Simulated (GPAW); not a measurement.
# NiI2: which magnetic order is lowest, part 2 of 2

Aim: find out whether NiI2 carries moments, and which collinear order costs least.

GPAW 26.7.0; PBE with U = 6 eV on Ni d; plane waves with GPAW's PAW setups, scalar-relativistic.

So far. Step 2 (Order 1, typed as ferro +): After 18 cycles the largest moment stands at 1.66 μB.

The database entry behind the starting cell differs from later determinations by our own check (an axis about 0.9 % short against later determinations), so it need not match the best structure at ambient conditions.

**3. Run 2 (antiferro q=(0,0,1/2) +-)**

Another pattern of signs weighs the neighbour shells otherwise.

The cell is doubled to 6 atoms to hold this order. Its mesh is chosen so that both cells sample the same points.

Input file order2.py:

```python
import json
import numpy as np
from ase import Atoms
from ase.parallel import paropen, parprint
from gpaw import GPAW

atoms = Atoms(['Ni', 'Ni', 'I', 'I', 'I', 'I'],
    cell=[[1.946, 1.12352362, 6.54466667],
         [-1.946, 1.12352362, 6.54466667],
         [0.0, -4.4940945, 13.08933333]],
    scaled_positions=[[0.0, 0.0, 0.0],
         [0.0, 0.0, 0.5],
         [0.25, 0.25, 0.125],
         [0.25, 0.25, 0.625],
         [0.75, 0.75, 0.375],
         [0.75, 0.75, 0.875]],
    pbc=True,
    magmoms=[2.0, -2.0, 0.0, 0.0, 0.0, 0.0])
atoms.calc = GPAW(mode={'name': 'pw', 'ecut': 550},
    xc='PBE',
    kpts={'size': (8, 8, 4), 'gamma': True},
    occupations={'name': 'fermi-dirac', 'width': 0.05},
    convergence={'density': 1e-05, 'energy': 1e-05},
    maxiter=200,
    setups={'Ni': ':d,6.0'},
    symmetry={'tolerance': 1e-4},
    txt='order2.txt')
e = atoms.get_potential_energy(force_consistent=True)
res = {'free_energy': e, 'energy_sigma0': atoms.get_potential_energy(), 'fermi_energy': atoms.calc.get_fermi_level()}
res['moments'] = atoms.get_magnetic_moments().tolist()
res['total'] = atoms.get_magnetic_moment()
parprint('site moments (muB):', np.round(res['moments'], 3))
parprint(f"total moment: {res['total']:.3f} muB")
parprint(f'free energy: {e:.6f} eV')
atoms.calc.write('order2.gpw')
with paropen('results.json', 'w') as f:
    json.dump(res, f)
```

The run is started by

```bash
OMP_NUM_THREADS=1 mpirun -n 4 gpaw python order2.py > order2.log
```

Output:

```text
UserWarning: The angles between your unit-cell vectors are 32.7, 32.7 and 32.7 degrees.  Results may be wrong!  Please Niggli-reduce your unit-cell so that the angles are closer to 90 degrees:

  from ase.build import niggli_reduce
  niggli_reduce(atoms)

UserWarning: The angles between your unit-cell vectors are 32.7, 32.7 and 32.7 degrees.  Results may be wrong!  Please Niggli-reduce your unit-cell so that the angles are closer to 90 degrees:

  from ase.build import niggli_reduce
  niggli_reduce(atoms)

UserWarning: The angles between your unit-cell vectors are 32.7, 32.7 and 32.7 degrees.  Results may be wrong!  Please Niggli-reduce your unit-cell so that the angles are closer to 90 degrees:

  from ase.build import niggli_reduce
  niggli_reduce(atoms)

UserWarning: The angles between your unit-cell vectors are 32.7, 32.7 and 32.7 degrees.  Results may be wrong!  Please Niggli-reduce your unit-cell so that the angles are closer to 90 degrees:

  from ase.build import niggli_reduce
  niggli_reduce(atoms)

site moments (muB): [ 1.66  -1.66   0.031 -0.031 -0.031  0.031]
total moment: 0.000 muB
free energy: -18.045603 eV

--- order2.txt ---
Input parameters:
  mode=PW(ecut=550),
  convergence={'density': 1e-05, 'energy': 1e-05},
  kpts=MonkhorstPack(size=(8, 8, 4), gamma=True),
  maxiter=200,
  occupations=Occupations(name='fermi-dirac', width=0.05),
  setups={'Ni': ':d,6.0'},
  symmetry=Symmetry(tolerance=0.0001),
  xc=XC(name='PBE')

Diagonalizing LCAO Hamiltonian
Converting LCAO to pw mode

       I

         I

       I

       Ni
         I

         Ni

Atoms  # Å, Bohr magnetons
|   | symbol |        x |         y |         z |    initial magnetic moments |
|---|--------|----------|-----------|-----------|-----------------------------|
| 0 |     Ni | 0.000000 |  0.000000 |  0.000000 | ( 0.0000,  0.0000,  2.0000) |
| 1 |     Ni | 0.000000 | -2.247047 |  6.544667 | ( 0.0000,  0.0000, -2.0000) |
| 2 |      I | 0.000000 | -0.000000 |  4.908500 | ( 0.0000,  0.0000,  0.0000) |
| 3 |      I | 0.000000 | -2.247047 | 11.453167 | ( 0.0000,  0.0000,  0.0000) |
| 4 |      I | 0.000000 | -0.000000 | 14.725500 | ( 0.0000,  0.0000,  0.0000) |
| 5 |      I | 0.000000 | -2.247047 | 21.270167 | ( 0.0000,  0.0000,  0.0000) |

Unit cell  # Å
| periodic |         x |         y |         z |   lengths |    angles |
|----------|-----------|-----------|-----------|-----------|-----------|
|      yes |  1.946000 |  1.123524 |  6.544667 |  6.919674 | 32.666915 |
|      yes | -1.946000 |  1.123524 |  6.544667 |  6.919674 | 32.666915 |
|      yes |  0.000000 | -4.494095 | 13.089333 | 13.839347 | 32.666915 |

Number of symmetries: 4

BZ-sampling:
  Number of BZ points: 256
  Number of IBZ points: 78

  Monkhorst-Pack size: [8, 8, 4]
  Monkhorst-Pack shift: [0.0625, 0.0625, 0.125]

Plane wave coefficients: 5058
Cutoff: 550.0 eV

Spin-components: 2 (collinear spins)
Bands:           40
Projectors:      32
Spin-degeneracy: 1
Datatype:        complex128

Parallelization:
  kpt:    4
  domain: 1
  band:   1

Density:
  Valence electrons: 60.0
  Components: 2
  Grid points: [40 40 75]
  Charge: 0.0  # |e|

Potential:
  Grid points: [40 40 75]

[... setups left out ...]
Reference energy: -856899.179560  # eV

eigensolver:
  PPCG
  Converge bands: occupied
  niter=2

density mixing:
  MSR1-Mixer
  Pratt-step length: 0.05
  Maximum mixing coefficient: 0.75
  Old densities: 10
  SVD Regularization: 0.005
  Good broyden scale: 1.0
  Trust region scale: 1.0
  Backstep threshold: 4.0
  History deletion threshold: 6.0
  Fourier metric: weight=20.0, sigma=0.015

occupation numbers:
  Fermi-Dirac:
    width: 0.0500  # eV

poisson solver:
  ecut: 4400.0  # eV

xc functional:
  name: PBE with 2 nearest neighbor stencil

convergence criteria:
- Maximum integral of absolute [dens]ity change: 1e-05 electrons / valence electron
- Maximum [total energy] change in last 3 cyles: 1e-05 eV / valence electron
- Maximum integral of absolute [eigenst]ate change: 4e-08 eV^2 / valence electron
maximum number of iterations: 200

SCF iterations
|iter     |      energy | eigst |  dens |  magmom |
|---------|-------------|-------|-------|---------|
|iter:   1|       0s |  -17.853889 | +0.15 |       |  +0.0000|
|iter:   2|      18s |  -14.771758 | -1.35 | -0.81 |  +0.0000|
|iter:   3|      37s |  -14.654790 | -1.32 | -0.96 |  +0.0000|
|iter:   4|      55s |  -15.350838 | -1.72 | -1.38 |  +0.0000|
|iter:   5|      74s |  -17.260896 | -1.33 | -1.49 |  +0.0000|
|iter:   6|      93s |  -18.007812 | -1.47 | -1.89 |  -0.0000|
|iter:   7|     111s |  -18.027031 | -3.01 | -1.85 |  +0.0000|
|iter:   8|     130s |  -18.045140 | -2.85 | -2.06 |  +0.0000|
|iter:   9|     148s |  -18.044785 | -3.33 | -2.33 |  +0.0000|
|iter:  10|     167s |  -18.045261c| -3.65 | -2.74 |  +0.0000|
|iter:  11|     185s |  -18.045455 | -4.88 | -2.92 |  +0.0000|
|iter:  12|     204s |  -18.045421c| -5.54 | -3.11 |  -0.0000|
|iter:  13|     223s |  -18.045463c| -5.26 | -3.29 |  -0.0000|
|iter:  14|     241s |  -18.045489c| -6.34 | -4.12 |  -0.0000|
|iter:  15|     260s |  -18.045537c| -5.92 | -4.35 |  +0.0000|
|iter:  16|     278s |  -18.045556c| -6.29 | -4.17 |  +0.0000|
|iter:  17|     297s |  -18.045567c| -6.82 | -4.43 |  +0.0000|
|iter:  18|     315s |  -18.045582c| -6.51 | -4.77 |  -0.0000|
|iter:  19|     334s |  -18.045596c| -6.37 | -4.74 |  -0.0000|
|iter:  20|     352s |  -18.045603c| -6.13 | -4.71 |  -0.0000|
|iter:  21|     371s |  -18.045603c| -6.90 | -4.92 |  +0.0000|
|iter:  22|     380s |  -18.045603c| -8.37c| -5.54c|  +0.0000|

Converged in 22 steps
Energy contributions relative to reference atoms: (reference = -856899.179560)

Energy contributions:
  Kinetic:          72.246172
  Coulomb:         -60.583215
  Zero:              0.015031
  External:          0.000000
  Xc:              -29.723592
  Entropy:          -0.000000
  Spinorbit:         0.000000
  ----------------------------
  Free energy:     -18.045603
  Extrapolated:    -18.045603

dipole moment: (-0.000000, -0.000041, -79.117228)  # |e|*Ang

Total magnetic moment: (0.000000, 0.000000, 0.000000)

Local magnetic moments
|        x |        y |         z |
|----------|----------|-----------|
| 0.000000 | 0.000000 |  1.660136 |  # Ni   0
| 0.000000 | 0.000000 | -1.660136 |  # Ni   1
| 0.000000 | 0.000000 |  0.030732 |  # I    2
| 0.000000 | 0.000000 | -0.030732 |  # I    3
| 0.000000 | 0.000000 | -0.030732 |  # I    4
| 0.000000 | 0.000000 |  0.030732 |  # I    5

Fermi level: 5.485
Eigenvalues  # (at kpt = [0.000, 0.000, 0.000])
| band index |      eig [eV] | occ [0-1] |      eig [eV] | occ [0-1] |
|------------|---------------|-----------|---------------|-----------|
|          0 |       -60.564 |     1.000 |       -60.564 |     1.000 |
|        ... |               |           |               |           |
|         22 |         2.530 |     1.000 |         2.530 |     1.000 |
|         23 |         2.992 |     1.000 |         2.992 |     1.000 |
|         24 |         3.151 |     1.000 |         3.151 |     1.000 |
|         25 |         4.028 |     1.000 |         4.028 |     1.000 |
|         26 |         4.196 |     1.000 |         4.196 |     1.000 |
|         27 |         4.253 |     1.000 |         4.253 |     1.000 |
|         28 |         4.419 |     1.000 |         4.419 |     1.000 |
|         29 |         4.420 |     1.000 |         4.420 |     1.000 |
|         30 |         6.800 |     0.000 |         6.800 |     0.000 |
|         31 |         6.813 |     0.000 |         6.813 |     0.000 |
|         32 |         8.010 |     0.000 |         8.010 |     0.000 |
|         33 |         8.384 |     0.000 |         8.384 |     0.000 |
|         34 |         9.379 |     0.000 |         9.379 |     0.000 |
|         35 |         9.562 |     0.000 |         9.562 |     0.000 |
|         36 |        11.173 |     0.000 |        11.173 |     0.000 |
|         37 |        11.174 |     0.000 |        11.174 |     0.000 |
|        ... |               |           |               |           |
|         39 |        12.583 |     0.000 |        12.583 |     0.000 |

Gap: 1.957 eV
Transition (v -> c):
  (s=1, k=76, n=29, [0.50, 0.50, 0.25]) -> (s=1, k=62, n=30, [0.50, 0.00, 0.50])
Direct/indirect transitions are different
Direct gap: 2.100 eV
Transition at: (s=1, k=77, n=29, [0.50, 0.50, 0.50])
```

It took 6.9 min on 4 MPI ranks of Intel Xeon Platinum 8559C (Emerald Rapids), shared host; peak memory 2.4 GiB.

Spin moment in the augmentation sphere by atom:

```tsv
atom	spin moment in the augmentation sphere (μB)
Ni1	1.66
Ni2	-1.66
I3	0.03
I4	-0.03
I5	-0.03
I6	0.03
```

Read from the output:

* magnetization: 0 μB
* final state: antiferromagnetic

It lies 0.810 meV a seeded atom over the first start, and its largest moment is 1.66 μB against 1.66 μB.

**4. Run 3 (no spin polarisation)**

A run without seeds gives the energy of the state without moments.

Input file nospin.py:

```python
import json
import numpy as np
from ase import Atoms
from ase.parallel import paropen, parprint
from gpaw import GPAW

atoms = Atoms(['Ni', 'I', 'I'],
    cell=[[1.946, 1.12352362, 6.54466667],
         [-1.946, 1.12352362, 6.54466667],
         [0.0, -2.24704725, 6.54466667]],
    scaled_positions=[[0.0, 0.0, 0.0],
         [0.25, 0.25, 0.25],
         [0.75, 0.75, 0.75]],
    pbc=True)
atoms.calc = GPAW(mode={'name': 'pw', 'ecut': 550},
    xc='PBE',
    kpts={'size': (8, 8, 8), 'gamma': True},
    occupations={'name': 'fermi-dirac', 'width': 0.05},
    convergence={'density': 1e-05, 'energy': 1e-05},
    maxiter=200,
    setups={'Ni': ':d,6.0'},
    symmetry={'tolerance': 1e-4},
    txt='nospin.txt')
e = atoms.get_potential_energy(force_consistent=True)
res = {'free_energy': e, 'energy_sigma0': atoms.get_potential_energy(), 'fermi_energy': atoms.calc.get_fermi_level()}
parprint(f'free energy: {e:.6f} eV')
atoms.calc.write('nospin.gpw')
with paropen('results.json', 'w') as f:
    json.dump(res, f)
```

The run is started by

```bash
OMP_NUM_THREADS=1 mpirun -n 4 gpaw python nospin.py > nospin.log
```

Output:

```text
UserWarning: The angles between your unit-cell vectors are 32.7, 32.7 and 32.7 degrees.  Results may be wrong!  Please Niggli-reduce your unit-cell so that the angles are closer to 90 degrees:

  from ase.build import niggli_reduce
  niggli_reduce(atoms)

[...]
|          0 |       -56.682 |     2.000 |
|        ... |               |           |
|          6 |         1.956 |     2.000 |
|          7 |         1.956 |     2.000 |
|          8 |         2.370 |     2.000 |
|          9 |         2.573 |     2.000 |
[...]
|         16 |         8.533 |     0.000 |
|         17 |         9.433 |     0.000 |
|         18 |        11.456 |     0.000 |
|         19 |        11.456 |     0.000 |

No gap
No difference between direct/indirect transitions

[key lines of the parts left out:]
Free energy:      -6.996057
Converged in 14 steps
dipole moment: (-0.000000, 0.000000, -38.356571)  # |e|*Ang
Fermi level: 4.979
```

Elapsed: 32 s, on 4 MPI ranks; peak memory 1.1 GiB.

Read from the output:

```yaml
final_state: non-magnetic (no spin polarisation)
```

It lies 2028 meV a seeded atom over the first start.

**5. Energies of the orders**

These are free energies at a smearing of 0.05 eV, so its entropy term is in the differences. They are divided by the number of seeded atoms, so that cells of unlike size compare. Wavevectors q in the names are fractions of the reciprocal vectors of the first run's cell.

Orders:

```tsv
start	final state	typed order kept	energy over the lowest (meV a seeded atom)	largest site moment (μB)	net moment (μB a primitive cell)	mesh matched	CPU time (s)
ferro +	ferromagnetic	yes	0	1.66	2	yes	280.6
antiferro q=(0,0,1/2) +-	antiferromagnetic	yes	0.8103	1.66	0	yes	1655
no spin polarisation	non-magnetic	-	2028	0	0	yes	125.5
```

**6. Outcome**

| Item | Value |
| --- | --- |
| lowest state found | ferromagnetic (typed ferro +) |
| largest site moment | 1.66 μB |
| next state | antiferromagnetic, 0.810 meV a seeded atom higher |
| run without spin seeds, over the lowest | 2028 meV a seeded atom |

What this shows: The lowest state found is ferromagnetic, reached from the start ferro +, with moments up to 1.66 μB. The two lowest states lie so close that the mesh, the functional or spin–orbit coupling could swap them. Under a U a spinless open shell is left with part-filled orbitals, which the U penalises, so its energy is no clean measure of what the moments gain. Only 3 starts are shown; other collinear patterns, canted and longer-period orders are not.

[Logs and program files are shortened in this print: banners, set-up blocks, solver, clock and traceback lines can be left out without a mark of their own.]

[Logs are printed without paths, hosts, clocks, repeated set-up lines and the standing remarks that a program may print on its own settings, such as how far it seeks lower states.]

[Hosts, paths, dates, database ids (printed as entryN), source tags and the programs' standing remarks are cut or masked in the printed files.]

[Where a cell is said to come from a database of computed structures, the database is the Materials Project.]
